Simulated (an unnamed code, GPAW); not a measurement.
# Energy-loss spectra of Al2SeS (model structure) at finite momentum

What would EELS show for Al2SeS (model structure) at finite q? The structure is a model built here, which may or may not match a known phase. The cell is first relaxed with the unnamed code.

Main program and level: GPAW 26.7.0; DFT, revPBE, plane-wave PAW (GPAW data sets), scalar-relativistic, RPA, finite momentum transfer.

### 1. The structure

The cell holds 4 atoms: 1 Se, 1 S and 2 Al. Its edges and angles: a = 3.713 Å, b = 3.713 Å, c = 33.190 Å, α = 90.0°, β = 90.0°, γ = 120.0°. All Ga replaced by Al in a single layer of Ga2SeS. Vacuum lies along c. The height across the vacuum is the one that the program set for its solve, not the one typed.

### 2. Relaxation

The structure was built or cut out here, so it is relaxed before any spectrum is computed.

This step: DFT, revPBE, plane-wave PAW, default files, scalar-relativistic, relaxation (unnamed code).

The input, input.yaml:

```yaml
crystal:
  lattice:
    - [3.7128898814, 0.0, 0.0]
    - [-1.8564449407, 3.2154569588, 0.0]
    - [0.0, 0.0, 20.71316188]
  atoms:
    - { symbol: Se, position: [0.0, 0.0, 0.3866645] }
    - { symbol: S, position: [0.0, 0.0, 0.6133355] }
    - { symbol: Al, position: [0.6666666667, 0.3333333333, 0.56370333] }
    - { symbol: Al, position: [0.6666666667, 0.3333333333, 0.44477036] }
  periodic: [true, true, false]
kpoints:
  mp_grid: { grid: [7, 7, 1] }
scf:
  occupations: { method: fermi_dirac, width: 0.05 }
hamiltonian:
  xc: revpbe
output:
  forces: true
  stress: true
  write_density: true
  write_potential: true
  elf: true
  volumetric_format: npy
relax:
  f_tol: 0.02
  max_steps: 50
  cell: {}
```

Started as:

```
dft run input.yaml --threads 1 --pin off --max-ram 4096MiB --backend cpu --events-out ev --progress --plain --runs-dir out
```

Numbers of over 12 decimals in the logs are rounded to 6 here.

Log:

```text
[...]
cell:  # Å, volume = 394.9142 Å³
    - [3.706649, 0.0, 0]
    - [-1.853325, 3.210052, 0]
    - [0, 0, 33.190146]
  atoms:
    - { symbol: Se, position: [2.312964634420331e-17, 4.6259292714256025e-18, 0.239171] }
    - { symbol: S, position: [2.312964634420331e-17, 4.6259292714256025e-18, 0.384686] }
    - { symbol: Al, position: [0.666667, 0.333333, 0.354010] }
    - { symbol: Al, position: [0.666667, 0.333333, 0.275572] }
[key lines of the parts left out:]
SCF converged after 7 iterations
Free energy (F): -7460.423369 eV
Fermi energy:    -4.838651 eV
P = ½ c Tr σ = 0.0033 N/m
```

The job ended after 29 s (1 thread of Arm Neoverse V2, shared host; peak memory 0.48 GiB).

With the open boundary the program solves in a cell lengthened to 33.2 Å along the normal; volumes below are of that cell.

Step by step:

```tsv
step	energy less that of the first step (eV)	largest force component (eV/Å)	volume (Å³)
1	0.0000	1.0555	396.25
2	-0.0642	0.0267	396.21
3	-0.0644	0.0075	395.51
4	-0.0644	0.0038	394.91
5*	-0.0644	0.0038	394.91
```

Relaxation steps marked * repeat the geometry before them on a plane-wave basis chosen anew for their cell, so energy and pressure can jump there.

The run keeps the 6 symmetry operations that it works with, so distortions that break them were not tested.

```tsv
cell as run	before	after	change
a (Å)	3.713	3.707	-0.2 %
b (Å)	3.713	3.707	-0.2 %
```

The atoms that moved most (Å, along periodic axes as changes of fractional coordinates times the final cell, across vacuum about the mean position):

```tsv
atom	dx	dy	dz	length
Al3	0.000	0.000	0.074	0.074
Se1	0.000	0.000	-0.071	0.071
Al4	0.000	0.000	-0.066	0.066
S2	0.000	0.000	0.064	0.064
```

Final coordinates:

```cif
data_structure
_symmetry_space_group_name_H-M 'P 1'
_symmetry_Int_Tables_number 1
_cell_length_a 3.7066
_cell_length_b 3.7066
_cell_length_c 33.1901
_cell_angle_alpha 90.000
_cell_angle_beta 90.000
_cell_angle_gamma 120.000
_cell_volume 394.91
loop_
_atom_site_label
_atom_site_type_symbol
_atom_site_fract_x
_atom_site_fract_y
_atom_site_fract_z
_atom_site_occupancy
Se1 Se 0.00000 0.00000 0.23917 1
S2 S 0.00000 0.00000 0.38469 1
Al3 Al 0.66667 0.33333 0.35401 1
Al4 Al 0.66667 0.33333 0.27557 1
```

The relaxation ends with a largest force component of 0.0038 eV/Å.

### 3. Ground state

First the ground state: is it a metal or has it a gap?

This step: DFT, revPBE, plane-wave PAW (GPAW data sets), scalar-relativistic, ground state (GPAW 26.7.0).

The cell differs from the one that the last finished run ended in (c 33.190 → 20.713 Å).

The input, gs.py:

```python
from ase import Atoms
from ase.dft.bandgap import bandgap
from gpaw import GPAW, PW, FermiDirac

atoms = Atoms(['Se', 'S', 'Al', 'Al'],
              cell=[[3.706649019716, 0.000000000029, 0.000000000000],
                    [-1.853324509883, 3.210052213972, 0.000000000000],
                    [0.000000000000, 0.000000000000, 20.713161880000]],
              scaled_positions=[[0.000000000000, 0.000000000000, 0.383415299900],
                                [0.000000000000, 0.000000000000, 0.616584700100],
                                [0.666666666667, 0.333333333333, 0.567429859100],
                                [0.666666666667, 0.333333333333, 0.441743042900]],
              pbc=[True, True, False])
atoms.calc = GPAW(mode=PW(450), xc='revPBE', kpts={'size': (7, 7, 1), 'gamma': True},
                  occupations=FermiDirac(0.05), maxiter=150, txt='gs.txt')
print('energy (eV)', atoms.get_potential_energy())
print('Fermi level (eV)', atoms.calc.get_fermi_level())
print('valence electrons', atoms.calc.get_number_of_electrons())
print('gap (eV)', bandgap(atoms.calc, output=None)[0])
print('direct gap (eV)', bandgap(atoms.calc, direct=True, output=None)[0])
atoms.calc.write('gs.gpw')
```

Started as:

```
OMP_NUM_THREADS=1 python gs.py
```

Log:

```text
__  _  _
 | _ |_)|_||  |
 |__||  | ||/\| - 26.7.0

Versions:
  Python: 3.12.14
  ASE:    3.29.0
  Numpy:  2.5.5
  Scipy:  1.18.1
  Libxc:  7.0.0

Input parameters:
  mode=PW(ecut=450.000000),
  kpts=MonkhorstPack(size=(7, 7, 1), gamma=True),
  maxiter=150,
  occupations=Occupations(name='fermi-dirac', width=0.05, fixmagmom=False),
  xc=XC(name='revPBE')

Diagonalizing LCAO Hamiltonian
Converting LCAO to pw mode

[...]
|         13 |         3.085 |     0.000 |
|         14 |         3.155 |     0.000 |

Gap: 2.138 eV
Transition (v -> c):
  (s=0, k=2, n=8, [0.29, -0.14, 0.00]) -> (s=0, k=5, n=9, [0.43, 0.00, 0.00])
Direct/indirect transitions are different
Direct gap: 2.814 eV
Transition at: (s=0, k=5, n=8, [0.43, 0.00, 0.00])
vacuum-level: 3.631  # V

--- standard output ---
energy (eV) -17.270503
Fermi level (eV) -1.213208
valence electrons 18.0
gap (eV) 2.137539
direct gap (eV) 2.814053
[key lines of the parts left out:]
Converged in 11 steps
Free energy:     -17.270503
dipole moment: (-9.630577, -23.902610, -0.007207)  # |e|*Ang
```

Numbers from this step:

```
energy                 : -17.27 eV
Fermi energy           : -1.213 eV
gap on the k-mesh      : 2.138 eV
direct gap on the mesh : 2.814 eV
electrons              : 18
```

There is a gap, 2.14 eV on this mesh (points off the mesh can give less).

### 4. Bands for the response

The response needs many more empty bands than the density does.

This step: DFT, revPBE, plane-wave PAW (GPAW data sets), scalar-relativistic, bands at fixed density (GPAW 26.7.0).

The input, nscf.py:

```python
from ase.dft.bandgap import bandgap
from gpaw import GPAW, FermiDirac

calc = GPAW('gs.gpw').fixed_density(kpts={'size': (24, 24, 1), 'gamma': True}, nbands=59, convergence={'bands': 53},
                                    occupations=FermiDirac(0.001), txt='nscf.txt')
print('gap (eV)', bandgap(calc, output=None)[0])
print('direct gap (eV)', bandgap(calc, direct=True, output=None)[0])
print('top band over the Fermi level (eV)', min(calc.get_eigenvalues(kpt=k)[52] for k in range(len(calc.get_ibz_k_points()))) - calc.get_fermi_level())
calc.write('full.gpw', mode='all')
```

Started as:

```
OMP_NUM_THREADS=1 python nscf.py
```

Log:

```text
Diagonalizing LCAO Hamiltonian
Converting LCAO to pw mode
convergence criteria:
- Maximum integral of absolute [eigenst]ate change: 4e-08 eV^2 / valence electron
maximum number of iterations: 150

SCF iterations
|iter     |      energy | eigst |  dens |
|iter:   1||             | +3.70 |       |
|iter:   2||             | +2.34 |       |
|iter:   3||             | +1.32 |       |
[...]
|iter:  13||             | -6.61 |       |
|iter:  14||             | -7.06 |       |
|iter:  15||             | -7.42c|       |
SCF steps: 15
  __  _  _
 | _ |_)|_||  |
 |__||  | ||/\| - 26.7.0

Versions:
  Python: 3.12.14
  ASE:    3.29.0
  Numpy:  2.5.5
  Scipy:  1.18.1
  Libxc:  7.0.0

Input parameters:
  mode=PW(ecut=450.000000),
  convergence={'bands': 53},
  gpts=array([ 20,  20, 105]),
  kpts=MonkhorstPack(size=(24, 24, 1), gamma=True),
  maxiter=150,
  nbands=59,
  occupations=Occupations(name='fermi-dirac', width=0.001, fixmagmom=False),
  parallel={},
  xc=XC(name='revPBE')

--- standard output ---
gap (eV) 2.057766
direct gap (eV) 2.711582
top band over the Fermi level (eV) 17.613506
```

Numbers from this step:

```
gap on the k-mesh      : 2.058 eV
direct gap on the mesh : 2.712 eV
```

### 5. Loss at finite momentum

At finite momentum transfer the loss function −Im 1/ε shows plasmons and single-particle transitions.

This step: DFT, revPBE, plane-wave PAW (GPAW data sets), scalar-relativistic, RPA, finite momentum transfer (GPAW 26.7.0).

The input, eels.py:

```python
import numpy as np
from gpaw.response.df import DielectricFunction

df = DielectricFunction('full.gpw', frequencies={'type': 'nonlinear', 'domega0': 0.03, 'omega2': 8},
                        ecut=80,
                        eta=0.1,
                        nbands=53,
                        truncation='2D',
                        txt='df.txt')
for i, q_c in enumerate([[0.0416666667, 0.0000000000, 0.0000000000], [0.0833333333, 0.0000000000, 0.0000000000], [0.2083333333, 0.0000000000, 0.0000000000], [0.3333333333, 0.0000000000, 0.0000000000], [0.5000000000, 0.0000000000, 0.0000000000]]):
    df.get_eels_spectrum(xc='RPA', q_c=np.array(q_c), filename=f'eels_{i}.csv')
```

Started as:

```
OMP_NUM_THREADS=1 python eels.py
```

Log:

```text
Using integrator: PointIntegrator
NonLinearFrequencyDescriptor(from 0.000 to 33.197 eV, 408 points)
Nonperiodic BCs:  [False False  True]
Using integrator: PointIntegrator
NonLinearFrequencyDescriptor(from 0.000 to 33.197 eV, 408 points)
Nonperiodic BCs:  [False False  True]

Calculating chi0 body with:
    Ground state adapter containing:
    Number of spins: 1
    Number of kpoints: 576
    Number of irreducible kpoints: 61
    Number of completely occupied states: 9
    Number of partially occupied states: 9

    Linear response parametrization:
    q_c: [0.0416666667, 0.0, 0.0]
    Number of frequency points: 408
    Planewave cutoff: 80.0
    Number of bands: 53
    Number of planewaves: 411
    Broadening (eta): 0.1

Integrating chi0 body.

Symmetries of q_c:
    Direct symmetries (Uq -> q): 2
    Indirect symmetries (TUq -> q): 0
In total 2 allowed symmetries.

300 groups of equivalent kpoints. 47.916667% reduction.

Integral kind: spectral function
```

This step gave:

* centre of weight of the strongest loss peak in the window: 9.571 eV

The loss function −Im 1/ε(q,E) has structure finer than the step of the table below, so its rows give means over 1 eV, whole bins alone (the curve runs from 0 to 17.6 eV). Peaks (eV: height): q = 0.08 Å⁻¹ 9.0: 1.90, 10.5: 1.82; q = 0.16 Å⁻¹ 11.3: 1.46; q = 0.41 Å⁻¹ 15.1: 0.906; q = 0.65 Å⁻¹ 15.2: 0.691; q = 0.98 Å⁻¹ 6.4: 0.108.

The momentum lies along (0.87, 0.50, 0.00); shown as far as the bands summed reach, 18 eV; for a sheet the height is as the program scales it. Table of loss function −Im 1/ε(q,E) by energy loss; means over each step:

```tsv
energy loss (eV)	q = 0.08 Å⁻¹	q = 0.16 Å⁻¹	q = 0.41 Å⁻¹	q = 0.65 Å⁻¹	q = 0.98 Å⁻¹
1	0.00348	0.00192	0.00107	8.6e-4	6.7e-4
2	0.0124	0.00872	0.00948	0.00940	0.00799
3	0.161	0.0768	0.0388	0.0326	0.0265
4	0.144	0.0738	0.0316	0.0219	0.0149
5	0.291	0.123	0.0542	0.0443	0.0422
6	0.530	0.230	0.0970	0.0807	0.0696
7	0.939	0.375	0.151	0.109	0.0723
8	1.40	0.563	0.198	0.124	0.0800
9	1.76	0.838	0.258	0.153	0.117
10	1.54	1.00	0.339	0.191	0.137
11	1.53	1.32	0.438	0.234	0.158
12	1.00	1.31	0.560	0.277	0.173
13	0.662	1.06	0.687	0.352	0.213
14	0.521	0.820	0.837	0.497	0.257
15	0.376	0.604	0.882	0.639	0.323
16	0.268	0.421	0.779	0.656	0.341
17	0.227	0.331	0.625	0.627	0.362
```

### 6. What came out

```yaml
centre_of_weight_of_the_strongest_loss_peak_in_the_window: 9.57 eV
```

At q = 0.08 Å⁻¹ the loss function has distinct maxima near 3.4 eV, 8.2 eV, 8.9 eV and 10.5 eV. Heights and fine structure depend on the k-mesh and the broadening typed. The window ends at 18 eV, and stronger loss can lie above it. Excitons are missing, and the revPBE gap shifts the onset of loss.

[Machine, clock and banner lines and Python warnings are left out of the logs.]

[Logs are printed without paths, hosts, clocks, repeated set-up lines and the standing remarks that a program may print on its own settings, such as how far it seeks lower states.]

[Hosts, paths, dates, database ids (printed as entryN), source tags and the programs' standing remarks are cut or masked in the printed files.]
